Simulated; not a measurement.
## Charge state 0 of Li_Ta in LiTaF6 (R-3)

One charge state (0) of a antisite in LiTaF6 (R-3), run in a cell of 64 host atoms with 1 Ta taken out and 1 Li put in.

Method: plane-wave PAW DFT, PBEsol; relaxation and single points of a defect supercell.

Report form: the programs' logs are mostly left out.

In doubt: warnings of the run leave room for a lower electronic state (step 3), so energies may not be the lowest and differences between runs may mislead.

## Step 1: The structure

The cell holds 64 atoms: 9 Li, 7 Ta and 48 F. Its edges and angles: a = 11.134 Å, b = 11.134 Å, c = 11.134 Å, α = 60.0°, β = 60.0°, γ = 60.0°. It derives from LiTaF6 (space group R-3). Nearest the centre at fractional (0.500, 0.500, 0.500): Li58 at 0.00 Å, F13 at 1.91 Å, F19 at 1.91 Å, F36 at 1.91 Å, F56 at 1.91 Å, F46 at 1.91 Å, F31 at 1.91 Å, Li9 at 3.94 Å.

Known beforehand: the electronic dielectric constant, 2.05, and the static one, 6.02, from a response run on this crystal (DFPT, PBEsol) at that run's own cell.

The cell's shortest repeat is 11.1 Å.

## Step 2: Relaxing the atoms, PBEsol

Random displacements of about 0.05 Å break the site symmetry at the start, so that the relaxation can reach a distorted minimum if there is one. Forces are taken at one point at (¼, ¼, ¼).

File q0.relax/input.yaml:

```yaml
crystal:
  lattice:
    - [5.56337654, 3.21201698, 9.09339948]
    - [-5.56337654, 3.21201698, 9.09339948]
    - [0.0, -6.42403385, 9.09339952]
  atoms:
    - { symbol: Li, position: [0.25, 0.25, 0.25] }
    - { symbol: Ta, position: [0.0, 0.0, 0.0] }
    - { symbol: F, position: [0.37582076, 0.12111146, 0.38199118] }
    - { symbol: F, position: [0.12111146, 0.38199118, 0.37582076] }
    - { symbol: F, position: [0.38199118, 0.37582076, 0.12111146] }
    - { symbol: F, position: [0.12417924, 0.37888854, 0.11800882] }
    - { symbol: F, position: [0.37888854, 0.11800882, 0.12417924] }
    - { symbol: F, position: [0.11800882, 0.12417924, 0.37888854] }
    - { symbol: Li, position: [0.25, 0.25, 0.75] }
    - { symbol: Ta, position: [0.0, 0.0, 0.5] }
    - { symbol: F, position: [0.37582076, 0.12111146, 0.88199118] }
    - { symbol: F, position: [0.12111146, 0.38199118, 0.87582076] }
    - { symbol: F, position: [0.38199118, 0.37582076, 0.62111146] }
    - { symbol: F, position: [0.12417924, 0.37888854, 0.61800882] }
    - { symbol: F, position: [0.37888854, 0.11800882, 0.62417924] }
    - { symbol: F, position: [0.11800882, 0.12417924, 0.87888854] }
    - { symbol: Li, position: [0.25, 0.75, 0.25] }
    - { symbol: Ta, position: [0.0, 0.5, 0.0] }
    - { symbol: F, position: [0.37582076, 0.62111146, 0.38199118] }
    - { symbol: F, position: [0.12111146, 0.88199118, 0.37582076] }
    - { symbol: F, position: [0.38199118, 0.87582076, 0.12111146] }
    - { symbol: F, position: [0.12417924, 0.87888854, 0.11800882] }
    - { symbol: F, position: [0.37888854, 0.61800882, 0.12417924] }
    - { symbol: F, position: [0.11800882, 0.62417924, 0.37888854] }
    - { symbol: Li, position: [0.25, 0.75, 0.75] }
    - { symbol: Ta, position: [0.0, 0.5, 0.5] }
    - { symbol: F, position: [0.37582076, 0.62111146, 0.88199118] }
    - { symbol: F, position: [0.12111146, 0.88199118, 0.87582076] }
    - { symbol: F, position: [0.38199118, 0.87582076, 0.62111146] }
    - { symbol: F, position: [0.12417924, 0.87888854, 0.61800882] }
    - { symbol: F, position: [0.37888854, 0.61800882, 0.62417924] }
    - { symbol: F, position: [0.11800882, 0.62417924, 0.87888854] }
    - { symbol: Li, position: [0.75, 0.25, 0.25] }
    - { symbol: Ta, position: [0.5, 0.0, 0.0] }
    - { symbol: F, position: [0.87582076, 0.12111146, 0.38199118] }
    - { symbol: F, position: [0.62111146, 0.38199118, 0.37582076] }
    - { symbol: F, position: [0.88199118, 0.37582076, 0.12111146] }
    - { symbol: F, position: [0.62417924, 0.37888854, 0.11800882] }
    - { symbol: F, position: [0.87888854, 0.11800882, 0.12417924] }
    - { symbol: F, position: [0.61800882, 0.12417924, 0.37888854] }
    - { symbol: Li, position: [0.75, 0.25, 0.75] }
    - { symbol: Ta, position: [0.5, 0.0, 0.5] }
    - { symbol: F, position: [0.87582076, 0.12111146, 0.88199118] }
    - { symbol: F, position: [0.62111146, 0.38199118, 0.87582076] }
    - { symbol: F, position: [0.88199118, 0.37582076, 0.62111146] }
    - { symbol: F, position: [0.62417924, 0.37888854, 0.61800882] }
    - { symbol: F, position: [0.87888854, 0.11800882, 0.62417924] }
    - { symbol: F, position: [0.61800882, 0.12417924, 0.87888854] }
    - { symbol: Li, position: [0.75, 0.75, 0.25] }
    - { symbol: Ta, position: [0.5, 0.5, 0.0] }
    - { symbol: F, position: [0.87582076, 0.62111146, 0.38199118] }
    - { symbol: F, position: [0.62111146, 0.88199118, 0.37582076] }
    - { symbol: F, position: [0.88199118, 0.87582076, 0.12111146] }
    - { symbol: F, position: [0.62417924, 0.87888854, 0.11800882] }
    - { symbol: F, position: [0.87888854, 0.61800882, 0.12417924] }
    - { symbol: F, position: [0.61800882, 0.62417924, 0.37888854] }
    - { symbol: Li, position: [0.75, 0.75, 0.75] }
    - { symbol: Li, position: [0.5, 0.5, 0.5] }
    - { symbol: F, position: [0.87582076, 0.62111146, 0.88199118] }
    - { symbol: F, position: [0.62111146, 0.88199118, 0.87582076] }
    - { symbol: F, position: [0.88199118, 0.87582076, 0.62111146] }
    - { symbol: F, position: [0.62417924, 0.87888854, 0.61800882] }
    - { symbol: F, position: [0.87888854, 0.61800882, 0.62417924] }
    - { symbol: F, position: [0.61800882, 0.62417924, 0.87888854] }
  host:
    repeats: [2, 2, 2]
    atoms:
      - { symbol: Li, position: [0.5, 0.5, 0.5] }
      - { symbol: Ta, position: [0.0, 0.0, 0.0] }
      # ... 6 more atoms of the perfect host
basis:
  ecutwfc: 420
  xc_grid: 2
hamiltonian:
  xc: pbesol
kpoints:
  mp_grid: { grid: [1, 1, 1], shift: [0.25, 0.25, 0.25] }
scf:
  occupations: { method: fixed }
  max_iter: 80
output:
  forces: true
  charged_corrections:
    epsilon: 2.05
    static_epsilon: 6.02
    defect_position: [0.5, 0.5, 0.5]
relax:
  f_tol: 0.02
  max_steps: 80
  random_displacement: { amplitude: 0.05, seed: 2315 }
checkpoint:
  write: "../q0.relax.run"
  compress: false
  write_wavefunctions: true
  write_every: 100000
```

On the command line:

```console
dft run input.yaml --threads 4 --pin off --max-ram 7536MiB --backend cpu --events-out ev --progress --plain --runs-dir out
```

The job ended after 43 s (4 threads of Arm Neoverse V2, shared host; peak memory 1.6 GiB).

Residual by cycle:

cycle, log10 residual and a bar from the least value:
```
        1        0.8 #################
        8        1.6 ##############################
       15        0.6 #############
       23        0.5 ###########
       30        0.5 ############
       37        0.5 ############
       44        0.0 ####
       51        0.0 ###
       58        0.3 #########
       66       -0.2 
       73       -0.2 #
       80       -0.2
```

After 80 cycles the residual stands at 0.59, against 2.2 at cycle 41 and a least value of 0.33. The cap of 80 cycles in the input ended the loop.

The program's message: “Error: did not converge after 80 iterations: dr2 = 5.94e-1 (threshold 1.00e-5), under the density mixer `msr1`, which `scf.mixing.algorithm: auto` chose by the deck's other keys (type `scf.mixing.algo …”

## Step 3: Relaxation

Each atom starts 0.05 Å or so off its site in a random direction: a symmetric start keeps its symmetry, and would miss off-centre moves and Jahn–Teller distortions. Forces are taken at one point at (¼, ¼, ¼).

Run again with a Fermi–Dirac width of 0.01 eV in place of fixed occupations.

q0.relax_smeared/input.yaml, as its differences from q0.relax/input.yaml of step 2:

```diff
@@ -84,3 +84,3 @@
 scf:
-  occupations: { method: fixed }
+  occupations: { method: fermi_dirac, width: 0.01 }
   max_iter: 80
@@ -97,3 +97,3 @@
 checkpoint:
-  write: "../q0.relax.run"
+  write: "../q0.relax_smeared.run"
   compress: false
```

It took 3.5 min on 4 threads; peak memory 2.1 GiB.

Relaxation path:

```
step  energy less that of the first step (eV)  largest force component (eV/Å)
   1                                   0.0000                          3.0123
   2                                  -0.8144                          1.0327
   3                                  -0.9242                          0.1525
   4                                  -0.9487                          0.0914
   5                                  -0.9642                          0.0102
   6                                  -0.9642                          0.0102
```

The atoms that moved most (Å, from the sites as typed, ahead of the random displacement, the mean shift of all atoms taken out):

```
atom      dx      dy      dz  length
Li25   0.052   0.032  -0.036   0.072
Li49  -0.003  -0.058  -0.037   0.069
Li17   0.048  -0.020   0.036   0.063
Li41  -0.046   0.025  -0.029   0.060
 F19   0.043   0.026   0.028   0.058
 F31   0.009   0.049  -0.025   0.056
 F56   0.027  -0.035  -0.032   0.055
Li33  -0.041  -0.024   0.026   0.054
```

The largest force component ends at 0.0102 eV/Å, within the tolerance of 0.02 eV/Å. The energy fell by 0.96 eV, counted from the randomly displaced start.

Neighbours of Li58 at the end:

```
atom  distance (Å)
 F13         1.872
 F36         1.873
 F46         1.873
 F31         1.874
 F19         1.875
 F56         1.876
 Li9         3.865
Li41         3.871
Li33         3.873
Li25         3.873
Li17         3.877
Li49         3.884
```

## Step 4: Single point

Defect states can disperse in a cell of this size, so the energy is taken again at a 2×2×2 shifted mesh, on the relaxed structure. This run also reports how far each state near the gap is spread.

The sampling is now a 2×2×2 shifted mesh.

File q0.point/input.yaml:

```yaml
crystal:
  checkpoint: "../q0.relax_smeared.run"
  host: checkpoint
basis:
  ecutwfc: 420
  xc_grid: 2
hamiltonian:
  xc: pbesol
kpoints:
  mp_grid: { grid: [2, 2, 2], shift: [0.5, 0.5, 0.5] }
scf:
  occupations: { method: fermi_dirac, width: 0.01 }
  max_iter: 80
output:
  forces: true
  eigenvalues: true
  charged_corrections:
    epsilon: 2.05
    static_epsilon: 6.02
    defect_position: [0.5, 0.5, 0.5]
  eigenstates: { localisation: true }
  populations: true
  band_densities: [{ bands: [v1, v1] }, { bands: [c1, c1] }]
  write_density: true
  write_potential: true
  volumetric_format: npy
checkpoint:
  read: "../q0.relax_smeared.run"
  write: "../q0.point.run"
  compress: false
  write_wavefunctions: false
  write_every: 100000
```

Elapsed: 2.3 min, on 4 threads; peak memory 4.9 GiB; 8.9 min of CPU time.

Under PBEsol at a 2×2×2 shifted mesh the largest force component on this structure is 0.01 eV/Å.

From eigenstates.tsv, first k-point; energies on the run's zero. The participation number counts the atoms that a state is spread over, of 64; bands count from 0.

```
spin  band  energy (eV)  occupation  participation  largest share on  share
both   223       -1.348        2.00            7.4               F19   0.17
both   224       -1.314        2.00            7.8               F46   0.16
both   225       -1.311        2.00            7.8               F31   0.17
both   226       -1.120        0.34            6.9               F19   0.19
both   227       -1.119        0.33            6.8               F31   0.22
both   228       -1.119        0.30            7.6               F56   0.16
both   229        4.911        0.00           14.5              Ta26   0.12
both   230        4.916        0.00           12.8              Ta26   0.17
both   231        4.916        0.00           12.7              Ta42   0.15
both   232        4.944        0.00           13.8              Ta42   0.14
both   233        4.957        0.00           14.1              Ta10   0.14
```

Valence electrons by atom (Löwdin), nearest atoms first, with the excess over far atoms of the same element, which can also hold differences between inequivalent host sites (the log counts sites from 0):

```
atom  distance from the centre (Å)  electrons  excess
Li58                          0.01      2.225  -0.016
 F56                          1.86      7.292  -0.141
 F31                          1.87      7.295  -0.137
 F46                          1.87      7.297  -0.136
 F19                          1.87      7.295  -0.138
 F36                          1.88      7.297  -0.135
 F13                          1.88      7.299  -0.133
Li25                          3.87      2.236  -0.004
```

Valence density in the ac plane at fractional y = 0.500, through the centre, with atoms of Ta and Li within 0.45 Å of it. It is the smooth field of the valence electrons, not physical close to the nuclei.

Ten steps, logarithmic in the rise over the least value, from '_' (0.0 e/Å³) to '@' (6.9 e/Å³), each cell a mean:
```
%%%%##==::..__________..::++##%%%%%%**--::..________..::--**%%
####**==--::..________..::--==**####++--::::..________..::--++
--====--::::..__________..::::--====--::::::..________....::::
..::::::::....______________....::::::::....______________....
__..::::....____________________....::::..____________________
______....____________________________..______________________
______________________....__________________________......____
______________________........______________________..::::::..
::....____________........::::........__________....::::----::
==--::::..________..::::..........::::..________..::::--==++++
%%**--::..________....::..::++**--::::....________..::--**%%%%
%%%%**--::..________......::##@@%%--......________....--++%%%%
%%%%##==::..__________......==%%%%++........________..::--**%%
####**==--::..________....::::::--::..::::....________..::--++
--====--::::..__________..........::..........________....::::
..::--::::....______________......::::......______________....
__..::::....______________________........____________________
______....____________________________________________________
______________________......________________________......____
____________________....::::....____________________..::::::..
::....____________....::::--::::......__________......::----::
==--::::..________..::::--++++++--::::..________..::::--==++++
%%**--::..________..::--==##%%%%##==--::..________..::--**%%%%
%%%%**--::..________..::==##%%%%%%##==::..________....::++%%%%
```
Columns run along a (11.1 Å), rows up along c (11.1 Å). Atoms in or near the plane, at fractional coordinates: Ta at (0.00, 0.00), Ta at (0.00, 0.50), Ta at (0.50, 0.00), Li at (0.50, 0.50).

Electrostatic potential energy in the ac plane at fractional y = 0.500, through the centre, with atoms of Ta and Li within 0.45 Å of it. With pseudopotentials it is smooth inside the atoms' cores, unlike the true potential.

Ten even steps from '0' (-48 eV) to '9' (9 eV), each cell a mean:
```
0026899999998620004799999999740
2236899999999863224789999999975
7667899999999988767899999999998
9989999999999999988999999999999
9999999999999999999999999999999
9999999999999999999999999999999
9999999999999999999999999999999
9999999999999999999999999999999
9999999999999999999999999998888
6899999999999999999999999987645
1479999999999866899999999987410
0047999999999852479999999998500
0026899999999974468999999999740
2236899999999998789999999999975
7667899999999999999999999999998
9988999999999999999999999999999
9999999999999999999999999999999
9999999999999999999999999999999
9999999999999999999999999999999
9999999999999999999999999999999
9999999999998888999999999998888
6899999999987545789999999987645
1478999999986200268999999987410
0047999999986200026899999998500
```
Columns run along a (11.1 Å; values clipped at the 3rd and 97th percentile), rows up along c (11.1 Å). Atoms in or near the plane, at fractional coordinates: Ta at (0.00, 0.00), Ta at (0.00, 0.50), Ta at (0.50, 0.00), Li at (0.50, 0.50).

## Step 5: What came out

| Property | Result |
| --- | --- |
| charge | 0 |
| total moment | none, the run has no spin polarisation |
| energy over the lowest state of this charge, uncorrected | 2.35 eV |
| energy gained in the first finished relaxation of this state as set up | 0.96 eV, from the randomly displaced start |
| largest displacement from the ideal sites | 0.07 Å |
| neighbours of Li58 | F 1.87, F 1.87, F 1.87, F 1.87, F 1.87, F 1.88 Å |
| move of Li58 off its site | 0.02 Å |
| states at the filling edge | filled in part |

In words: At charge 0 the cell relaxes by 0.96 eV from its start (a figure that depends in part on that start) in its first finished relaxation; after the last one (PBEsol) atoms stand up to 0.07 Å from the ideal sites. Another run of this charge, with another spin or start, lies 2.35 eV lower under PBEsol at a 2×2×2 shifted mesh, so this is not the ground state. The energy fell by 0.964 eV from the randomly displaced start; against the sites as typed, Li25 ends farthest off, by 0.07 Å, once the mean shift is taken out. Under PBEsol at a 2×2×2 shifted mesh, some levels at the filling edge are filled in part, under a smearing of 0.01 eV. Fixed occupations did not converge here, and a width of 0.01 eV did. What this leaves open: PBEsol makes the gap too small and tends to spread out bound carriers; spin–orbit coupling, which can matter with heavy atoms, is left out.

[Logs are printed without paths, hosts, clocks, repeated set-up lines and the standing remarks that a program may print on its own settings, such as how far it seeks lower states.]

[Hosts, paths, dates, database ids (printed as entryN), source tags and the programs' standing remarks are cut or masked in the printed files.]

[A defect's name tells the site on which it was built; relaxed atoms can leave that site.]

[For some hosts the program warned that the k-mesh of the response run may be too coarse for force constants and the static dielectric constant; such warnings are not shown here.]
